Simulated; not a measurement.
## Collinear magnetic orders of EuZn2P2

A self-consistent run ends on one state, which hangs on the start. Several orders of EuZn2P2 are therefore started and their energies compared.

Main program and level: unnamed code; PBE with U = 6 eV on Eu f; plane-wave spin-polarised DFT, collinear, PAW, self-consistent single point; PAW set soft_1.

**Measured values to reproduce.**

For EuZn2P2, trigonal CaAl2Si2-type (oriented single crystal grown from Sn flux, 2 K), “Superexchange Interaction in Insulating EuZn2P2” (2023, arxiv:2307.11924) gives, by SQUID magnetisation isotherm: moment (saturated moment per Eu) 6.8 μB [field-saturated moment (14-24 kOe), not the zero-field ordered moment].

## (1) The starting structure

Symmetry: P-3m1, No. 164, trigonal system. Conventional cell: a = 4.064 Å, b = 4.064 Å, c = 6.911 Å, α = 90.00°, β = 90.00°, γ = 120.00°. Nearest to Eu lie 6 P at 3.00 Å. Nearest to Zn lie 4 P at 2.44 to 2.51 Å. Nearest to P lie 4 Zn at 2.44 to 2.51 Å and 3 Eu at 3.00 Å. Farther neighbours are not listed.

Structure file:

```cif
data_structure
_symmetry_space_group_name_H-M 'P-3m1'
_symmetry_Int_Tables_number 164
_cell_length_a 4.0642
_cell_length_b 4.0642
_cell_length_c 6.9107
_cell_angle_alpha 90.000
_cell_angle_beta 90.000
_cell_angle_gamma 120.000
_cell_volume 98.86
loop_
_atom_site_label
_atom_site_type_symbol
_atom_site_symmetry_multiplicity
_atom_site_Wyckoff_symbol
_atom_site_fract_x
_atom_site_fract_y
_atom_site_fract_z
_atom_site_occupancy
Eu1 Eu 1 a 0.00000 0.00000 0.00000 1
Zn1 Zn 2 d 0.66667 0.33333 0.36594 1
P1 P 2 d 0.66667 0.33333 0.72977 1
```

## (2) Order 1, typed as ferro +

The first start has every moment pointing the same way.

input.yaml

```yaml
crystal:
  lattice:
    - [4.0641881185, 0.0, 0.0]
    - [-2.0320940593, 3.5196901564, 0.0]
    - [0.0, 0.0, 6.91072704]
  atoms:
    - { symbol: Eu, position: [0.0, 0.0, 0.0], spin: 7.0 }
    - { symbol: Zn, position: [0.66666667, 0.33333333, 0.36594143] }
    - { symbol: Zn, position: [0.33333333, 0.66666667, 0.63405857] }
    - { symbol: P, position: [0.66666667, 0.33333333, 0.72976618] }
    - { symbol: P, position: [0.33333333, 0.66666667, 0.27023382] }
magnetization:
  spin_polarized: true
kpoints:
  mp_grid: { grid: [10, 10, 6] }
hamiltonian:
  xc: pbe
  hubbard:
    sites: [{ species: Eu, l: f, u_eff: 6.0 }]
    projectors: ortho-atomic
  pseudopotentials: { kind: paw, paw: { folder: soft_1 } }
scf:
  occupations: { method: fermi_dirac, width: 0.05 }
  lower_state_search: "off"
checkpoint:
  write: ground.run
  compress: false
  write_wavefunctions: false
  write_every: 100000
```

Launch:

```
$ dft run input.yaml --threads 4 --pin off --max-ram 8192MiB --backend cpu --events-out ev --progress --plain --runs-dir out
```

Numbers of over 12 decimals in the logs are rounded to 6 here.

Log:

```text
Engine: dft, aarch64-unknown-linux-gnu
Pseudopotentials: kind: paw
Pseudopotential: Eu, paw, valence charge 17, recommended cutoff 420 eV (normal), soft_1/Eu.paw
Pseudopotential: Zn, paw, valence charge 12, recommended cutoff 420 eV (normal), soft_1/Zn.paw
Pseudopotential: P, paw, valence charge 5, recommended cutoff 420 eV (normal), soft_1/P.paw
Functional definition: PBE
  parameter kappa = 0.804
  parameter beta = 0.066725
  exchange = pbe_x(kappa = kappa, mu = beta*pi^2/3)
  correlation = pbe_c(beta = beta)
Crystal: 5 atoms, lattice volume = 98.856 Å³
Basis set: ecut = 420 eV, 1955 PW (Γ)
Bands: 35, of which v1, the nominal top of the filled ones, is band 26 counted from 1 (25 counted from 0)
Symmetry: 12 space group operations
Space group: P-3m1 (ITA 164), of the structure as read, at distance tolerance 4.6e-5 Å
Magnetic group: BNS 164.85 (UNI 1315), of the structure as read, at distance tolerance 4.6e-5 Å
k-points: 72 of 600
Non-local potential: Eu, projectors of the file, l = 0: 3, l = 1: 2, l = 2: 2, l = 3: 3
Non-local potential: Zn, projectors of the file, l = 0: 2, l = 1: 2, l = 2: 3, l = 3: 1
Non-local potential: P, projectors of the file, l = 0: 2, l = 1: 2, l = 2: 1
PAW form: soft (Blöchl's): semilocal exchange-correlation on the pseudo side does not see the compensation charge
PAW one-centre angular grid: Eu, 590 points (default); XC on 64 Gauss nodes
PAW one-centre angular grid: Zn, 590 points (default); XC on 64 Gauss nodes
PAW one-centre angular grid: P, 110 points (default); XC on 64 Gauss nodes
Initial density: superposition of atomic densities (chi_scale 0.1, normalization cell)
Starting moments: Σ|m| = 7 μB on 1 of 5 sites
Initial wavefunctions: pseudopotential atomic-orbital guess
Functional: x = pbe(κ = 0.804, μ = 0.219515), c = pbe(β = 0.066725)
SCF iter   1: F=—  HF=-16919.354346 eV  |F-HF|=—  |Δ(HF+E_count)|=         —  Δρ=1.87e-1 (↑1.87e-1 ↓1.39e-1)  dr2=9.59e0  dr2_m=2.33e1  M=7.003 μB ∫|m|=7.587 μB  β_m=1.00  ethr=3.10e-3  ⟨swp⟩=8.0  Hψ=25909  notcnv=0  defer=4
preconditioner: auto → Kerker (q_TF=auto, 2.443 Å⁻¹)  [metal: Δε(μ)=0.148 eV  Ē_g=10.220 eV  σ=0.050 eV  W_gap=0.47  n_scr=22 (ndim 8)  ℏωp=26.1 eV  f_vac=0.000  D(μ)=0.09/eV (n_scr^D=0)]
spin=Collinear: Kerker preconditioning applied to the charge; magnetization (m = ρ↑ − ρ↓) channel mixes plain (no charge-response kernel on spin).
SCF iter   2: F=—  HF=-16913.266146 eV  |F-HF|=—  |Δ(HF+E_count)|=    6.09e0  Δρ=3.65e-2 (↑3.65e-2 ↓1.92e-2)  dr2=3.83e0  dr2_m=4.13e-1  M=7.000 μB ∫|m|=7.334 μB  β_m=1.00  ethr=3.10e-3  ⟨swp⟩=3.1  Hψ=13227  notcnv=0  defer=466
preconditioner: auto → Resta (q_TF=auto, 2.443 Å⁻¹)  ε∞=6.7  [insulator: Δε(μ)=0.245 eV  Ē_g=10.961 eV  σ=0.050 eV  W_gap=0.84  n_scr=22 (ndim 8)  ℏωp=26.1 eV  f_vac=0.000  D(μ)=0.02/eV (n_scr^D=0)  ε∞_Penn≈6.7]
spin=Collinear: Resta preconditioning applied to the charge; magnetization (m = ρ↑ − ρ↓) channel mixes plain (no charge-response kernel on spin).
SCF iter   3: F=—  HF=-16913.974754 eV  |F-HF|=—  |Δ(HF+E_count)|=   7.09e-1  Δρ=9.96e-3 (↑9.96e-3 ↓8.40e-3)  dr2=7.91e-1  dr2_m=4.56e-3  M=7.000 μB ∫|m|=7.239 μB  β_m=1.00  ethr=3.10e-3  ⟨swp⟩=3.5  Hψ=11348  notcnv=0  defer=417
SCF iter   4: F=—  HF=-16916.547970 eV  |F-HF|=—  |Δ(HF+E_count)|=    2.57e0  Δρ=4.91e-3 (↑4.91e-3 ↓4.58e-3)  dr2=5.15e-2  dr2_m=4.87e-3  M=7.000 μB ∫|m|=7.201 μB  β_m=0.30  ethr=1.55e-3  ⟨swp⟩=3.3  Hψ=11801  notcnv=0  defer=392
SCF iter   5: F=—  HF=-16918.362552 eV  |F-HF|=—  |Δ(HF+E_count)|=    1.81e0  Δρ=4.77e-3 (↑3.35e-3 ↓4.77e-3)  dr2=3.58e-2  dr2_m=6.90e-3  M=7.000 μB ∫|m|=7.190 μB  β_m=0.30  ethr=1.01e-4  ⟨swp⟩=2.7  Hψ=9772  notcnv=0  defer=392
Mixer restart at iter 5: flushing history
spin-set hold released at iteration 5 (site moments contracting): the magnetisation degrees of freedom join the quasi-Newton model from the next iteration; the mixer history was flushed
SCF iter   6: F=—  HF=-16918.944356 eV  |F-HF|=—  |Δ(HF+E_count)|=   5.82e-1  Δρ=4.33e-3 (↑3.36e-3 ↓4.33e-3)  dr2=2.03e-2  dr2_m=8.74e-3  M=7.000 μB ∫|m|=7.181 μB  β_m=0.62  ethr=7.02e-5  ⟨swp⟩=2.5  Hψ=9305  notcnv=0  defer=392
SCF iter   7: F=—  HF=-16919.682706 eV  |F-HF|=—  |Δ(HF+E_count)|=   7.38e-1  Δρ=1.88e-3 (↑1.88e-3 ↓1.36e-3)  dr2=1.99e-3  dr2_m=2.13e-3  M=7.000 μB ∫|m|=7.170 μB  β_m=0.81  ethr=3.97e-5  ⟨swp⟩=2.7  Hψ=11536  notcnv=0  defer=392
SCF iter   8: F=—  HF=-16919.686365 eV  |F-HF|=—  |Δ(HF+E_count)|=   3.66e-3  Δρ=5.37e-4 (↑5.37e-4 ↓4.10e-4)  dr2=6.67e-4  dr2_m=5.57e-5  M=7.000 μB ∫|m|=7.172 μB  β_m=0.84  ethr=3.90e-6  ⟨swp⟩=2.0  Hψ=8939  notcnv=0  defer=391
SCF iter   9: F=—  HF=-16919.686700 eV  |F-HF|=—  |Δ(HF+E_count)|=   3.35e-4  Δρ=6.15e-4 (↑6.15e-4 ↓6.06e-4)  dr2=7.92e-4  dr2_m=2.60e-6  M=7.000 μB ∫|m|=7.173 μB  β_m=0.64  ethr=1.31e-6  ⟨swp⟩=2.0  Hψ=7864  notcnv=0  defer=391
SCF iter  10: F=—  HF=-16919.686464 eV  |F-HF|=—  |Δ(HF+E_count)|=   2.36e-4  Δρ=2.11e-4 (↑2.11e-4 ↓2.02e-4)  dr2=1.25e-4  dr2_m=7.74e-7  M=7.000 μB ∫|m|=7.173 μB  β_m=0.82  ethr=1.31e-6  ⟨swp⟩=2.0  Hψ=6120  notcnv=0  defer=391
SCF iter  11: F=—  HF=-16919.686499 eV  |F-HF|=—  |Δ(HF+E_count)|=   3.56e-5  Δρ=3.36e-5 (↑3.36e-5 ↓3.15e-5)  dr2=7.32e-6  dr2_m=2.94e-8  M=7.000 μB ∫|m|=7.173 μB  β_m=0.87  ethr=2.46e-7  ⟨swp⟩=2.0  Hψ=6994  notcnv=0  defer=390
SCF iter  12: F=—  HF=-16919.686508 eV  |F-HF|=—  |Δ(HF+E_count)|=   8.73e-6  Δρ=5.12e-5 (↑5.12e-5 ↓1.10e-5)  dr2=3.14e-6  dr2_m=4.56e-7  M=7.000 μB ∫|m|=7.173 μB  β_m=0.69  ethr=1.43e-8  ⟨swp⟩=2.0  Hψ=8667  notcnv=0  defer=390
SCF iter  13: F=—  HF=-16919.686508 eV  |F-HF|=—  |Δ(HF+E_count)|=   5.88e-7  Δρ=9.32e-6 (↑9.32e-6 ↓7.77e-6)  dr2=1.27e-7  dr2_m=4.28e-8  M=7.000 μB ∫|m|=7.173 μB  β_m=0.77  ethr=6.15e-9  ⟨swp⟩=2.0  Hψ=7923  notcnv=0  defer=390
SCF iter  14: F=-16919.686508 eV  HF=-16919.686508 eV  |F-HF|=9.92e-9  |Δ(HF+E_count)|=   1.69e-7  Δρ=1.98e-6 (↑1.98e-6 ↓1.76e-6)  dr2=7.63e-9  dr2_m=1.88e-9  M=7.000 μB ∫|m|=7.173 μB  ethr=1.96e-10  ⟨swp⟩=15.0  Hψ=25709  notcnv=0
SCF 1 converged in 14 iterations: F = -16919.686508 eV  dr2 = 7.63e-9
  greatest PAW one-centre occupation: 1.000 electrons in one spin orbital (limit 2), on the Eu atom at site 0 (counted from 0), in its partial waves of l = 0
SCF converged after 14 iterations
Magnetization: 7.0000 μB (29.0000 up, 22.0000 down)
Absolute magnetization: 7.1747 μB (∫|ρ↑−ρ↓|, with the PAW one-centre terms)
Spin contamination: 0.0144 ħ² per cell (⟨S²⟩ above its minimum at these occupations)
Per-site moments (μB) at R_I (Å): [(6.863092, 1.237051), (-0.00411463, 1.005632), (-0.00411463, 1.005632), (-0.027623, 1.005632), (-0.027623, 1.005632)]
Free energy (F): -16919.686508 eV
Harris-Foulkes:  -16919.686508 eV  (|F-HF|=9.92e-9)
Internal energy: -16919.686139 eV  (E = F + TS)
E sigma→0 (E₀):  -16919.686323 eV
Entropy (-TS):   -0.000369 eV (-0.074 meV/atom)
Fermi energy:    10.094580 eV
--- Per-component energies (eV) ---
  E_band       = 83.338793
  E_kinetic    = 727.278908
  E_local      = -6210.967366  (includes V_loc(G=0)·N_el)
  E_nonlocal   = 2381.398763
  E_hartree    = 2403.786951
  E_xc         = -451.083404
  E_vxc        = -397.731088  (∫ρ·V_xc dr)
  E_hubbard    = 0.216773  (on-site DFT+U / exact-exchange correction)
  E_vhub       = -20.435996  (the Hubbard potential's part of the band-sum identity)
  E_paw        = -11378.432872  (= ΣΔE_a)
  E_vpaw       = -1203.777332  (= ΣTr[D̂ρ^β])
  E_aug_tail   = -0.000523  (compensation charges beyond the density's cutoff)
  E_ewald      = -4391.883370
  E_smearing   = -0.000369  (= −TS)
  E_closure    = -0.000000  (closes the sum)
  Σ components = -16919.686508   (vs F -16919.686508, Δ=0.00e0)
Occupation matrices written to <dir>
```

Elapsed: 12 s, on 4 threads of Arm Neoverse V1, shared host; peak memory 0.72 GiB.

Site moment by atom:

```
atom  site moment (μB)
 Eu1              6.86
 Zn2              0.00
 Zn3              0.00
  P4             -0.03
  P5             -0.03
```

The run ends ferromagnetic, with moments up to 6.86 μB.

## (3) Start 2: antiferro q=(0,1/2,0) +−

Wavevectors q are in fractions of the reciprocal vectors of the first cell as typed.

Now an order with opposed moments, at the same cutoff and smearing.

This order needs a doubled cell of 10 atoms.

input.yaml, the sections that differ from step 2:

```yaml
crystal:
  lattice:
    - [4.0641881185, 0.0, 0.0]
    - [-4.0641881186, 7.0393803128, 0.0]
    - [0.0, 0.0, 6.91072704]
  atoms:
    - { symbol: Eu, position: [0.0, 0.0, 0.0], spin: 7.0 }
    - { symbol: Eu, position: [0.0, 0.5, 0.0], spin: -7.0 }
    - { symbol: Zn, position: [0.66666667, 0.166666665, 0.36594143] }
    - { symbol: Zn, position: [0.66666667, 0.666666665, 0.36594143] }
    - { symbol: Zn, position: [0.33333333, 0.333333335, 0.63405857] }
    - { symbol: Zn, position: [0.33333333, 0.833333335, 0.63405857] }
    - { symbol: P, position: [0.66666667, 0.166666665, 0.72976618] }
    - { symbol: P, position: [0.66666667, 0.666666665, 0.72976618] }
    - { symbol: P, position: [0.33333333, 0.333333335, 0.27023382] }
    - { symbol: P, position: [0.33333333, 0.833333335, 0.27023382] }
kpoints:
  mp_grid: { grid: [10, 5, 6] }
# magnetization, hamiltonian, scf, checkpoint: as in step 2
```

Log:

```text
[...]
Crystal: 10 atoms, lattice volume = 197.712 Å³
Basis set: ecut = 420 eV, 3889 PW (Γ)
Bands: 70, of which v1, the nominal top of the filled ones, is band 51 counted from 1 (50 counted from 0)
Symmetry: 4 space group operations
[...]
k-points: 96 of 300
[...]
Starting moments: Σ|m| = 14 μB on 2 of 10 sites
Starting magnetic order: antiferromagnet; a translation exchanges its spin sublattices: spin-degenerate at every k-point
[...]
SCF iter   1: F=—  HF=-33838.847784 eV  |F-HF|=—  |Δ(HF+E_count)|=         —  Δρ=1.65e-1 (↑1.65e-1 ↓1.65e-1)  dr2=1.93e1  dr2_m=4.68e1  M=0.000 μB ∫|m|=14.826 μB  β_m=1.00  ethr=3.10e-3  ⟨swp⟩=7.1  Hψ=33194  notcnv=0  defer=95
[...]
SCF iter  14: F=-33839.361069 eV  HF=-33839.361069 eV  |F-HF|=1.35e-8  |Δ(HF+E_count)|=   2.55e-7  Δρ=1.65e-6 (↑1.65e-6 ↓1.65e-6)  dr2=2.59e-8  dr2_m=1.27e-9  M=0.000 μB ∫|m|=14.221 μB  ethr=9.80e-11  ⟨swp⟩=17.5  Hψ=48030  notcnv=0
SCF 1 converged in 14 iterations: F = -33839.361069 eV  dr2 = 2.59e-8
[...]
SCF converged after 14 iterations
Magnetization: 0.0000 μB (51.0000 up, 51.0000 down)
Absolute magnetization: 14.2261 μB (∫|ρ↑−ρ↓|, with the PAW one-centre terms)
[...]
Per-site moments (μB) at R_I (Å): [(6.860125, 1.237051), (-6.860125, 1.237051), (0.00153347, 1.005632), (-0.00153347, 1.005632), (-0.00153347, 1.005632), (0.00153347, 1.005632), (-0.00577594, 1.005632), (0.00577594, 1.005632), (0.00577594, 1.005632), (-0.00577594, 1.005632)]
Free energy (F): -33839.361069 eV
[...]
Internal energy: -33839.360902 eV  (E = F + TS)
E sigma→0 (E₀):  -33839.360985 eV
Entropy (-TS):   -0.000167 eV (-0.017 meV/atom)
Fermi energy:    10.075948 eV
[...]
Occupation matrices written to <dir>
```

The job ended after 39 s (4 threads; peak memory 2.2 GiB; 2.5 min of CPU time).

Site moment by atom:

```
atom  site moment (μB)
 Eu1              6.86
 Eu2             -6.86
 Zn3              0.00
 Zn4              0.00
 Zn5              0.00
 Zn6              0.00
  P7             -0.01
  P8              0.01
  P9              0.01
 P10             -0.01
```

The run ends antiferromagnetic, with moments up to 6.86 μB, 1.19 meV an atom above the first run in free energy.

## (4) Energies of the orders

Lowest of the starts tried; no proof of the ground state. Ranking, by row:

```
             typed order        final state  order kept  energy over the lowest (meV an atom)  energy (meV a magnetic atom)  largest moment (μB)  net moment (μB a cell)  atoms
                 ferro +      ferromagnetic         yes                                     0                             0                6.863                       7      5
antiferro q=(0,1/2,0) +-  antiferromagnetic         yes                                 1.195                         5.973                 6.86                       0     10
```

## (5) Outcome

| Quantity | Value |
| --- | --- |
| lowest state found | ferromagnetic (typed ferro +) |
| largest site moment in that state | 6.86 μB |
| net moment a cell in that state | 7 μB |
| next state | antiferromagnetic, 5.97 meV a magnetic atom higher |

What this shows: Of the runs that finished, the ferromagnetic state from the start «ferro +» lies lowest, with moments up to 6.86 μB, 6.0 meV a magnetic atom below the next, an antiferromagnetic state. The moments on Eu change by no more than 1 % between the orders, so they keep their size. A coupling run on the lowest state with moments reads a negative rotation (-0.25 meV a cell at q = (0.00, 0.00, -0.50) of its cell, a point of a coarse mesh), so another order, collinear or not, may lie lower; for orders in the ranking the self-consistent energies outweigh this reading.

Caveats: Only 2 distinct end states were reached, which is no proof of the ground state: further patterns and wavevectors are not in the ranking. Computed site moments are spin alone, and a bulk measurement is set against the net moment of the parallel state; measured ones hold the orbital part as well. The cell is a computed entry of a database, at its computed volume; whether it is the phase that this substance takes at low temperature was not checked, so the results belong to this structure alone. The program's own search for lower states was off in the run that this rests on. The 4f shell is half filled, so it carries no orbital moment to first order.

Comparison with the measured values:

| quantity | measured | PBE with U = 6 eV on Eu f |
| --- | --- | --- |
| moment (net of the parallel state, a Eu) (μB) | 6.8 | 7.00 (+2.9 %) |

Measured values from arxiv:2307.11924 (2023).

**Verdict.** The moment is off by +2.9 %. No cell relaxation is part of this session.

[Logs and program files are shortened in this print: banners, set-up blocks, solver, clock and traceback lines can be left out without a mark of their own.]

[Logs are printed without paths, hosts, clocks, repeated set-up lines and the standing remarks that a program may print on its own settings, such as how far it seeks lower states.]

[Hosts, paths, dates, database ids (printed as entryN), source tags and the programs' standing remarks are cut or masked in the printed files.]

[Where a cell is said to come from a database of computed structures, the database is the Materials Project.]
